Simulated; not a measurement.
**Ga_Si (−1) in a 126-atom cell of Si3N4 (P6_3/m)**

One charge state (−1) of a substitutional impurity in Si3N4 (P6_3/m), run in a cell of 126 host atoms with 1 Si taken out and 1 Ga put in.

Calculated with an electronic-structure code; plane-wave PAW DFT, PBEsol; relaxation and single points of a defect supercell at fixed charge in a uniform background.

### Step 1. Set-up

The cell holds 126 atoms: 53 Si, 72 N and 1 Ga. Cell: a = 13.206 Å, b = 13.206 Å, c = 8.731 Å, α = 90.0°, β = 90.0°, γ = 120.0°. It derives from Si3N4 (space group P6_3/m). Nearest the centre at fractional (0.353, 0.473, 0.583): Ga44 at 0.00 Å, N62 at 1.73 Å, N113 at 1.74 Å, N71 at 1.74 Å, N67 at 1.74 Å, Si86 at 2.91 Å, Si2 at 2.91 Å, Si56 at 3.00 Å. The cell carries charge −1.

Screening for the image-charge correction: ε∞ = (4.29, 4.29, 4.37), ε0 = (8.29, 8.29, 8.25), from a response run on this crystal (DFPT, PBEsol) at that run's own cell.

The cell's shortest repeat is 8.7 Å.

### Step 2. Relaxation, PBEsol

Each atom starts 0.05 Å or so off its site in a random direction: a symmetric start keeps its symmetry, and would miss off-centre moves and Jahn–Teller distortions. Forces are taken at one point at (¼, ¼, ¼). The cell holds 1 electron more than the neutral one, with a uniform background that keeps it neutral on the whole.

The input, qm1.relax/input.yaml:

```yaml
crystal:
  lattice:
    - [11.43668588, 6.60297367, 0.0]
    - [-11.43668588, 6.60297367, 0.0]
    - [0.0, 0.0, 8.73076733]
  atoms:
    - { symbol: Si, position: [0.01950046, 0.80655545, 0.25] }
    - { symbol: Si, position: [0.3528338, 0.47322211, 0.25] }
    - { symbol: Si, position: [0.68616713, 0.13988878, 0.25] }
    - { symbol: Si, position: [0.21294502, 0.01950046, 0.08333333] }
    - { symbol: Si, position: [0.54627835, 0.68616713, 0.08333333] }
    - { symbol: Si, position: [0.87961168, 0.3528338, 0.08333333] }
    - { symbol: Si, position: [0.13988878, 0.45372165, 0.08333333] }
    - { symbol: Si, position: [0.47322211, 0.12038832, 0.08333333] }
    - { symbol: Si, position: [0.80655545, 0.78705498, 0.08333333] }
    - { symbol: Si, position: [0.19344455, 0.21294502, 0.25] }
    - { symbol: Si, position: [0.52677789, 0.87961168, 0.25] }
    - { symbol: Si, position: [0.86011122, 0.54627835, 0.25] }
    - { symbol: Si, position: [0.12038832, 0.6471662, 0.25] }
    - { symbol: Si, position: [0.45372165, 0.31383287, 0.25] }
    - { symbol: Si, position: [0.78705498, 0.98049954, 0.25] }
    - { symbol: Si, position: [0.31383287, 0.86011122, 0.08333333] }
    - { symbol: Si, position: [0.6471662, 0.52677789, 0.08333333] }
    - { symbol: Si, position: [0.98049954, 0.19344455, 0.08333333] }
    - { symbol: "N", position: [0.0, 0.66666667, 0.25] }
    - { symbol: "N", position: [0.33333333, 0.33333333, 0.25] }
    - { symbol: "N", position: [0.66666667, 0.0, 0.25] }
    - { symbol: "N", position: [0.0, 0.33333333, 0.08333333] }
    - { symbol: "N", position: [0.33333333, 0.0, 0.08333333] }
    - { symbol: "N", position: [0.66666667, 0.66666667, 0.08333333] }
    - { symbol: "N", position: [0.21345843, 0.45653274, 0.25] }
    - { symbol: "N", position: [0.54679176, 0.12319941, 0.25] }
    - { symbol: "N", position: [0.8801251, 0.78986608, 0.25] }
    - { symbol: "N", position: [0.09025902, 0.8801251, 0.08333333] }
    - { symbol: "N", position: [0.42359235, 0.54679176, 0.08333333] }
    - { symbol: "N", position: [0.75692569, 0.21345843, 0.08333333] }
    - { symbol: "N", position: [0.12319941, 0.57640765, 0.08333333] }
    - { symbol: "N", position: [0.45653274, 0.24307431, 0.08333333] }
    - { symbol: "N", position: [0.78986608, 0.90974098, 0.08333333] }
    - { symbol: "N", position: [0.21013392, 0.09025902, 0.25] }
    - { symbol: "N", position: [0.54346726, 0.75692569, 0.25] }
    - { symbol: "N", position: [0.87680059, 0.42359235, 0.25] }
    - { symbol: "N", position: [0.1198749, 0.21013392, 0.08333333] }
    - { symbol: "N", position: [0.45320824, 0.87680059, 0.08333333] }
    - { symbol: "N", position: [0.78654157, 0.54346726, 0.08333333] }
    - { symbol: "N", position: [0.24307431, 0.78654157, 0.25] }
    - { symbol: "N", position: [0.57640765, 0.45320824, 0.25] }
    - { symbol: "N", position: [0.90974098, 0.1198749, 0.25] }
    - { symbol: Si, position: [0.01950046, 0.80655545, 0.58333333] }
    - { symbol: Ga, position: [0.3528338, 0.47322211, 0.58333333] }
    - { symbol: Si, position: [0.68616713, 0.13988878, 0.58333333] }
    - { symbol: Si, position: [0.21294502, 0.01950046, 0.41666667] }
    - { symbol: Si, position: [0.54627835, 0.68616713, 0.41666667] }
    - { symbol: Si, position: [0.87961168, 0.3528338, 0.41666667] }
    - { symbol: Si, position: [0.13988878, 0.45372165, 0.41666667] }
    - { symbol: Si, position: [0.47322211, 0.12038832, 0.41666667] }
    - { symbol: Si, position: [0.80655545, 0.78705498, 0.41666667] }
    - { symbol: Si, position: [0.19344455, 0.21294502, 0.58333333] }
    - { symbol: Si, position: [0.52677789, 0.87961168, 0.58333333] }
    - { symbol: Si, position: [0.86011122, 0.54627835, 0.58333333] }
    - { symbol: Si, position: [0.12038832, 0.6471662, 0.58333333] }
    - { symbol: Si, position: [0.45372165, 0.31383287, 0.58333333] }
    - { symbol: Si, position: [0.78705498, 0.98049954, 0.58333333] }
    - { symbol: Si, position: [0.31383287, 0.86011122, 0.41666667] }
    - { symbol: Si, position: [0.6471662, 0.52677789, 0.41666667] }
    - { symbol: Si, position: [0.98049954, 0.19344455, 0.41666667] }
    - { symbol: "N", position: [0.0, 0.66666667, 0.58333333] }
    - { symbol: "N", position: [0.33333333, 0.33333333, 0.58333333] }
    - { symbol: "N", position: [0.66666667, 0.0, 0.58333333] }
    - { symbol: "N", position: [0.0, 0.33333333, 0.41666667] }
    - { symbol: "N", position: [0.33333333, 0.0, 0.41666667] }
    - { symbol: "N", position: [0.66666667, 0.66666667, 0.41666667] }
    - { symbol: "N", position: [0.21345843, 0.45653274, 0.58333333] }
    - { symbol: "N", position: [0.54679176, 0.12319941, 0.58333333] }
    - { symbol: "N", position: [0.8801251, 0.78986608, 0.58333333] }
    - { symbol: "N", position: [0.09025902, 0.8801251, 0.41666667] }
    - { symbol: "N", position: [0.42359235, 0.54679176, 0.41666667] }
    - { symbol: "N", position: [0.75692569, 0.21345843, 0.41666667] }
    - { symbol: "N", position: [0.12319941, 0.57640765, 0.41666667] }
    - { symbol: "N", position: [0.45653274, 0.24307431, 0.41666667] }
    - { symbol: "N", position: [0.78986608, 0.90974098, 0.41666667] }
    - { symbol: "N", position: [0.21013392, 0.09025902, 0.58333333] }
    - { symbol: "N", position: [0.54346726, 0.75692569, 0.58333333] }
    - { symbol: "N", position: [0.87680059, 0.42359235, 0.58333333] }
    - { symbol: "N", position: [0.1198749, 0.21013392, 0.41666667] }
    - { symbol: "N", position: [0.45320824, 0.87680059, 0.41666667] }
    - { symbol: "N", position: [0.78654157, 0.54346726, 0.41666667] }
    - { symbol: "N", position: [0.24307431, 0.78654157, 0.58333333] }
    - { symbol: "N", position: [0.57640765, 0.45320824, 0.58333333] }
    - { symbol: "N", position: [0.90974098, 0.1198749, 0.58333333] }
    - { symbol: Si, position: [0.01950046, 0.80655545, 0.91666667] }
    - { symbol: Si, position: [0.3528338, 0.47322211, 0.91666667] }
    - { symbol: Si, position: [0.68616713, 0.13988878, 0.91666667] }
    - { symbol: Si, position: [0.21294502, 0.01950046, 0.75] }
    - { symbol: Si, position: [0.54627835, 0.68616713, 0.75] }
    - { symbol: Si, position: [0.87961168, 0.3528338, 0.75] }
    - { symbol: Si, position: [0.13988878, 0.45372165, 0.75] }
    - { symbol: Si, position: [0.47322211, 0.12038832, 0.75] }
    - { symbol: Si, position: [0.80655545, 0.78705498, 0.75] }
    - { symbol: Si, position: [0.19344455, 0.21294502, 0.91666667] }
    - { symbol: Si, position: [0.52677789, 0.87961168, 0.91666667] }
    - { symbol: Si, position: [0.86011122, 0.54627835, 0.91666667] }
    - { symbol: Si, position: [0.12038832, 0.6471662, 0.91666667] }
    - { symbol: Si, position: [0.45372165, 0.31383287, 0.91666667] }
    - { symbol: Si, position: [0.78705498, 0.98049954, 0.91666667] }
    - { symbol: Si, position: [0.31383287, 0.86011122, 0.75] }
    - { symbol: Si, position: [0.6471662, 0.52677789, 0.75] }
    - { symbol: Si, position: [0.98049954, 0.19344455, 0.75] }
    - { symbol: "N", position: [0.0, 0.66666667, 0.91666667] }
    - { symbol: "N", position: [0.33333333, 0.33333333, 0.91666667] }
    - { symbol: "N", position: [0.66666667, 0.0, 0.91666667] }
    - { symbol: "N", position: [0.0, 0.33333333, 0.75] }
    - { symbol: "N", position: [0.33333333, 0.0, 0.75] }
    - { symbol: "N", position: [0.66666667, 0.66666667, 0.75] }
    - { symbol: "N", position: [0.21345843, 0.45653274, 0.91666667] }
    - { symbol: "N", position: [0.54679176, 0.12319941, 0.91666667] }
    - { symbol: "N", position: [0.8801251, 0.78986608, 0.91666667] }
    - { symbol: "N", position: [0.09025902, 0.8801251, 0.75] }
    - { symbol: "N", position: [0.42359235, 0.54679176, 0.75] }
    - { symbol: "N", position: [0.75692569, 0.21345843, 0.75] }
    - { symbol: "N", position: [0.12319941, 0.57640765, 0.75] }
    - { symbol: "N", position: [0.45653274, 0.24307431, 0.75] }
    - { symbol: "N", position: [0.78986608, 0.90974098, 0.75] }
    - { symbol: "N", position: [0.21013392, 0.09025902, 0.91666667] }
    - { symbol: "N", position: [0.54346726, 0.75692569, 0.91666667] }
    - { symbol: "N", position: [0.87680059, 0.42359235, 0.91666667] }
    - { symbol: "N", position: [0.1198749, 0.21013392, 0.75] }
    - { symbol: "N", position: [0.45320824, 0.87680059, 0.75] }
    - { symbol: "N", position: [0.78654157, 0.54346726, 0.75] }
    - { symbol: "N", position: [0.24307431, 0.78654157, 0.91666667] }
    - { symbol: "N", position: [0.57640765, 0.45320824, 0.91666667] }
    - { symbol: "N", position: [0.90974098, 0.1198749, 0.91666667] }
  host:
    repeats: [1, 1, 3]
    atoms:
      - { symbol: Si, position: [0.01950046, 0.80655545, 0.75] }
      - { symbol: Si, position: [0.3528338, 0.47322211, 0.75] }
      # ... 40 more atoms of the perfect host
total_charge: -1
basis:
  ecutwfc: 420
  xc_grid: 2
hamiltonian:
  xc: pbesol
  pseudopotentials: { kind: paw, paw: { folder: soft_1 }, xc_functional: pbe }
kpoints:
  mp_grid: { grid: [1, 1, 1], shift: [0.25, 0.25, 0.25] }
scf:
  occupations: { method: fixed }
  max_iter: 100
output:
  forces: true
  charged_corrections:
    epsilon: [4.29, 4.29, 4.37]
    static_epsilon: [8.29, 8.29, 8.25]
    defect_position: [0.352834, 0.473222, 0.583333]
relax:
  f_tol: 0.02
  max_steps: 80
  random_displacement: { amplitude: 0.05, seed: 773 }
checkpoint:
  write: "../qm1.relax.run"
  compress: false
  write_wavefunctions: true
  write_every: 100000
```

Command:

```
$ dft run input.yaml --threads 4 --pin off --max-ram 15073MiB --backend cpu --events-out ev --progress --plain --runs-dir out
```

Numbers of over 12 decimals in the logs are rounded to 6 here.

Output:

```text
[... repeated set-up lines and file paths are left out, and long positions are rounded to six places ...]
Engine: dft, x86_64-unknown-linux-gnu
Pseudopotentials: kind: paw
Pseudopotential: Si, paw, valence charge 4, recommended cutoff 420 eV (normal), soft_1/Si.paw
Pseudopotential: N, paw, valence charge 5, recommended cutoff 420 eV (normal), soft_1/N.paw
Pseudopotential: Ga, paw, valence charge 13, recommended cutoff 420 eV (normal), soft_1/Ga.paw
Functional definition: PBEsol
  exchange = pbesol_x
  correlation = pbesol_c
Crystal: 126 atoms, lattice volume = 1318.628 Å³
Basis set: ecut = 420 eV, 25805 PW (Γ), exchange–correlation on 180×180×120 points (8 copies of the dense FFT grid, shifted against one another)
Bands: 419, of which v1, the nominal top of the filled ones, is band 293 counted from 1 (292 counted from 0)
Symmetry: 1 space group operations
k-points: 1
Non-local potential: Si, projectors of the file, l = 0: 2, l = 1: 2, l = 2: 1
Non-local potential: N, projectors of the file, l = 0: 2, l = 1: 2, l = 2: 1
Non-local potential: Ga, projectors of the file, l = 0: 2, l = 1: 2, l = 2: 3, l = 3: 1
PAW form: soft (Blöchl's): semilocal exchange-correlation on the pseudo side does not see the compensation charge
PAW frozen core: Si, regenerated for the run's functional, and the local potential with it (the file was generated under x = pbe(κ = 0.804, μ = 0.219515), c = pbe(β = 0.066725))
PAW frozen core: N, regenerated for the run's functional, and the local potential with it (the file was generated under x = pbe(κ = 0.804, μ = 0.219515), c = pbe(β = 0.066725))
PAW frozen core: Ga, regenerated for the run's functional, and the local potential with it (the file was generated under x = pbe(κ = 0.804, μ = 0.219515), c = pbe(β = 0.066725))
PAW one-centre angular grid: Si, 110 points (default); XC on 64 Gauss nodes
PAW one-centre angular grid: N, 110 points (default); XC on 64 Gauss nodes
PAW one-centre angular grid: Ga, 590 points (default); XC on 64 Gauss nodes
Initial density: superposition of atomic densities (chi_scale 0.1, normalization cell, long waves kept (reshape's long-wave potential 0.26 eV rms))
Initial wavefunctions: pseudopotential atomic-orbital guess
Functional: x = pbesol(κ = 0.804, μ = 0.123457), c = pbesol(β = 0.046)
SCF iter   1: F=—  HF=-64164.130896 eV  |F-HF|=—  |Δ(HF+E_count)|=         —  Δρ=1.47e-1  dr2=3.03e2  ethr=3.10e-3  ⟨swp⟩=6.0  Hψ=1660  notcnv=0  defer=123
preconditioner: auto → Resta (q_TF=auto, 2.383 Å⁻¹)  ε∞=3.5  [insulator: Δε(μ)=6.218 eV  Ē_g=15.527 eV  n_scr=282 (ndim 8)  ℏωp=24.8 eV  f_vac=0.011  ε∞_Penn≈3.5]
SCF iter   2: F=—  HF=-64072.448447 eV  |F-HF|=—  |Δ(HF+E_count)|=    9.17e1  Δρ=4.84e-2  dr2=1.87e1  ethr=3.10e-3  ⟨swp⟩=4.0  Hψ=950  notcnv=0  defer=122
SCF iter   3: F=—  HF=-64068.771297 eV  |F-HF|=—  |Δ(HF+E_count)|=    3.68e0  Δρ=2.35e-2  dr2=4.19e0  ethr=3.10e-3  ⟨swp⟩=2.0  Hψ=431  notcnv=0  defer=123
SCF iter   4: F=—  HF=-64068.102571 eV  |F-HF|=—  |Δ(HF+E_count)|=   6.69e-1  Δρ=2.79e-3  dr2=1.03e-1  ethr=7.15e-4  ⟨swp⟩=4.0  Hψ=525  notcnv=0  defer=123
SCF iter   5: F=—  HF=-64068.125337 eV  |F-HF|=—  |Δ(HF+E_count)|=   2.28e-2  Δρ=1.43e-3  dr2=2.98e-2  ethr=1.76e-5  ⟨swp⟩=3.0  Hψ=690  notcnv=0  defer=124
SCF iter   6: F=—  HF=-64068.128644 eV  |F-HF|=—  |Δ(HF+E_count)|=   3.31e-3  Δρ=3.70e-4  dr2=2.47e-3  ethr=5.08e-6  ⟨swp⟩=2.0  Hψ=551  notcnv=0  defer=124
SCF iter   7: F=—  HF=-64068.130213 eV  |F-HF|=—  |Δ(HF+E_count)|=   1.57e-3  Δρ=2.57e-4  dr2=9.06e-4  ethr=4.22e-7  ⟨swp⟩=2.0  Hψ=682  notcnv=0  defer=124
SCF iter   8: F=—  HF=-64068.130748 eV  |F-HF|=—  |Δ(HF+E_count)|=   5.35e-4  Δρ=7.22e-5  dr2=1.09e-4  ethr=1.55e-7  ⟨swp⟩=2.0  Hψ=555  notcnv=0  defer=124
SCF iter   9: F=—  HF=-64068.130960 eV  |F-HF|=—  |Δ(HF+E_count)|=   2.12e-4  Δρ=2.90e-5  dr2=1.20e-5  ethr=1.86e-8  ⟨swp⟩=2.0  Hψ=590  notcnv=0  defer=124
SCF iter  10: F=-64068.130968 eV  HF=-64068.130969 eV  |F-HF|=6.87e-7  |Δ(HF+E_count)|=   9.42e-6  Δρ=1.68e-5  dr2=3.42e-6  ethr=1.71e-9  ⟨swp⟩=5.0  Hψ=1232  notcnv=0
SCF 1 converged in 10 iterations: F = -64068.130968 eV  dr2 = 3.42e-6
  greatest PAW one-centre occupation: 0.996 electrons in one spin orbital (limit 2), on the Ga atom at site 43 (counted from 0), in its partial waves of l = 2
relax step   1: F+E_penalty+E_count = -64068.13096847 eV  Δ(F+E_penalty+E_count) = +0.000e0 eV  max|allowed force component| = 6.817e0 eV/Å  Δτ_max = 0.0000 Å  (10 SCF iters, dr2 threshold 1.00e-5 eV, accepted)
[... the SCF cycles and remarks between the steps are left out from here to the last step ...]
relax step   2: F+E_penalty+E_count = -64072.32470028 eV  Δ(F+E_penalty+E_count) = -4.194e0 eV  max|allowed force component| = 3.136e0 eV/Å  Δτ_max = 0.0845 Å  (6 SCF iters, dr2 threshold 1.00e-4 eV, accepted)
relax step   3: F+E_penalty+E_count = -64074.34645707 eV  Δ(F+E_penalty+E_count) = -2.022e0 eV  max|allowed force component| = 6.356e-1 eV/Å  Δτ_max = 0.1035 Å  (6 SCF iters, dr2 threshold 1.00e-4 eV, accepted)
relax step   4: F+E_penalty+E_count = -64074.39998263 eV  Δ(F+E_penalty+E_count) = -5.353e-2 eV  max|allowed force component| = 3.004e-1 eV/Å  Δτ_max = 0.0650 Å  (6 SCF iters, dr2 threshold 2.53e-5 eV, accepted)
relax step   5: F+E_penalty+E_count = -64074.40449529 eV  Δ(F+E_penalty+E_count) = -4.513e-3 eV  max|allowed force component| = 2.736e-1 eV/Å  Δτ_max = 0.0967 Å  (6 SCF iters, dr2 threshold 5.64e-6 eV, accepted)
relax step   6: F+E_penalty+E_count = -64074.41812146 eV  Δ(F+E_penalty+E_count) = -1.363e-2 eV  max|allowed force component| = 1.894e-2 eV/Å  Δτ_max = 0.0421 Å  (5 SCF iters, dr2 threshold 1.67e-5 eV, accepted)
iter 1 solved again at ethr=3.88e-10 eV; its pass at ethr=3.10e-3 eV (dr2=2.28e-6 eV) is discarded
SCF iter   1: F=—  HF=-64074.418397 eV  |F-HF|=—  |Δ(HF+E_count)|=         —  Δρ=1.11e-5  dr2=2.28e-6  ethr=3.88e-10  ⟨swp⟩=1.0  Hψ=935  notcnv=0  defer=124
SCF iter   2: F=—  HF=-64074.418122 eV  |F-HF|=—  |Δ(HF+E_count)|=   2.75e-4  Δρ=6.14e-6  dr2=8.12e-7  ethr=3.88e-10  ⟨swp⟩=2.0  Hψ=590  notcnv=0  defer=124
SCF iter   3: F=—  HF=-64074.418122 eV  |F-HF|=—  |Δ(HF+E_count)|=   2.64e-7  Δρ=3.14e-6  dr2=1.81e-7  ethr=1.38e-10  ⟨swp⟩=2.0  Hψ=523  notcnv=0  defer=124
SCF iter   4: F=-64074.418122 eV  HF=-64074.418122 eV  |F-HF|=6.23e-9  |Δ(HF+E_count)|=   7.03e-8  Δρ=9.03e-7  dr2=1.15e-8  ethr=1.71e-11  ⟨swp⟩=4.0  Hψ=1236  notcnv=0
SCF 7 converged in 4 iterations: F = -64074.418122 eV  dr2 = 1.15e-8
relax step   7: F+E_penalty+E_count = -64074.41812214 eV  Δ(F+E_penalty+E_count) = -6.817e-7 eV  max|allowed force component| = 1.891e-2 eV/Å  Δτ_max = 0.0000 Å  (4 SCF iters, accepted)
NSCF: frozen V_eff on 1 k-points
the band table was solved once a step of the walk had ended and its energy, with any forces and stress, was formed, with the checks that follow a solve (2240 applications of the Hamiltonian). They found nothing against the state; [...]
SCF converged after 4 iterations
Free energy (F): -64074.418122 eV
Harris-Foulkes:  -64074.418122 eV  (|F-HF|=6.23e-9)
Internal energy: -64074.418122 eV  (E = F + TS)
E sigma→0 (E₀):  -64074.418122 eV
Fermi energy:    8.089954 eV
--- Per-component energies (eV) ---
  E_band       = 460.856938
  E_kinetic    = 12043.683413
  E_local      = -20244.352199  (includes V_loc(G=0)·N_el)
  E_nonlocal   = 3567.547533
  E_hartree    = 7632.368816
  E_xc         = -7392.688547
  E_vxc        = -8155.184681  (∫ρ·V_xc dr)
  E_paw        = -37257.190000  (= ΣΔE_a)
  E_vpaw       = -2015.641521  (= ΣTr[D̂ρ^β])
  E_aug_tail   = 0.064426  (compensation charges beyond the density's cutoff)
  E_ewald      = -22428.410375
  E_core_change = 4.558811  (= ΣΔE_core)
  E_smearing   = -0.000000  (= −TS)
  E_closure    = 0.000000  (closes the sum)
  E_deformation_potential = -16.316419  (in the stress; not in F)
  Σ components = -64074.418122   (vs F -64074.418122, Δ=0.00e0)
--- Forces (eV/Å), atoms counted from 1 ---
  atom   1  Si    -0.00262677     0.00384858     0.00040800
  atom   2  Si    -0.00090529     0.00348292    -0.01762261
  [... 41 atoms left out ...]
  atom  44  Ga    -0.01276203     0.01052509     0.00036569
  [... 2 atoms left out ...]
  atom  47  Si    -0.00643535    -0.00406645    -0.00070342
  [... 4 atoms left out ...]
  atom  52  Si     0.00122374     0.00102135     0.00071631
  [... 3 atoms left out ...]
  atom  56  Si    -0.00294725     0.00005120    -0.00025787
  [... 5 atoms left out ...]
  atom  62  N     -0.00100107    -0.00422264    -0.00073838
  [... 4 atoms left out ...]
  atom  67  N     -0.01388241    -0.00339907    -0.00056530
  [... 3 atoms left out ...]
  atom  71  N      0.00688176    -0.00641289     0.00493790
  [... 14 atoms left out ...]
  atom  86  Si    -0.00206333     0.00340112     0.01890891
  [... 26 atoms left out ...]
  atom 113  N      0.00584173    -0.00646340    -0.00677354
  [... 13 atoms left out ...]
  max |Σ_I F_I| component: 4.80e-5 eV/Å
--- Charged-cell corrections in eV (Makov–Payne, q = -1.000 e, ε = [8.290, 8.290, 8.250]) ---
  F (periodic)     = -64074.418122  (uncorrected; the corrections below are reported, never added to it)
  E_corr1          = +0.218289  (monopole, q²α_M/2ε̄L, of the cell on which ε is isotropic)
  F Makov-Payne    = -64074.199833  (F + E_corr1; no measured alignment; for a localised charge, not one spread in a band: unchecked)
  no potential alignment in this run, which stands beside a crystal: run the host's input off dft write-host-input, and read the two finished runs by dft place-levels (neither reads a slab, a wire or a sheet, whose cell leaves a vacuum)
--- Band table (eV) ---
  k-point 0: bands = ["-9.8432", "-9.7060", "-9.5721", "-9.2061", [... 411 left out ...] "17.2047", "17.2113", "17.2371", "17.2503"]
--- Relaxed structure (7 steps of the walk, 7 accepted, 0 SCFs on fresh bases) ---
  F+E_penalty+E_count = -64074.41812214 eV   max|allowed force component| = 1.891e-2 eV/Å
  atoms:
    - { symbol: Si, position: [0.019249, 0.806138, 0.249334] }
    - { symbol: Si, position: [0.353124, 0.475028, 0.249334] }
    [... 41 atoms left out ...]
    - { symbol: Ga, position: [0.355432, 0.474050, 0.583287] }
    [... 2 atoms left out ...]
    - { symbol: Si, position: [0.548143, 0.687678, 0.414273] }
    [... 4 atoms left out ...]
    - { symbol: Si, position: [0.192718, 0.210058, 0.583295] }
    [... 3 atoms left out ...]
    - { symbol: Si, position: [0.453497, 0.311471, 0.583294] }
    [... 5 atoms left out ...]
    - { symbol: N, position: [0.331578, 0.322000, 0.583320] }
    [... 4 atoms left out ...]
    - { symbol: N, position: [0.204170, 0.454273, 0.583277] }
    [... 3 atoms left out ...]
    - { symbol: N, position: [0.429769, 0.552261, 0.403434] }
    [... 14 atoms left out ...]
    - { symbol: Si, position: [0.353126, 0.475020, 0.917230] }
    [... 26 atoms left out ...]
    - { symbol: N, position: [0.429790, 0.552242, 0.763142] }
    [... 13 atoms left out ...]
```

Run time: 2.3 min. Hardware: 4 threads of Intel Xeon Platinum 8259CL at 2.50GHz (Skylake/Cascade Lake), shared host; peak memory 3.2 GiB.

(Continued in part 2 of 2.)

[Logs are printed without paths, hosts, clocks, repeated set-up lines and the standing remarks that a program may print on its own settings, such as how far it seeks lower states.]

[Hosts, paths, dates, database ids (printed as entryN), source tags and the programs' standing remarks are cut or masked in the printed files.]

[A defect's name tells the site on which it was built; relaxed atoms can leave that site.]

[For some hosts the program warned that the k-mesh of the response run may be too coarse for force constants and the static dielectric constant; such warnings are not shown here.]
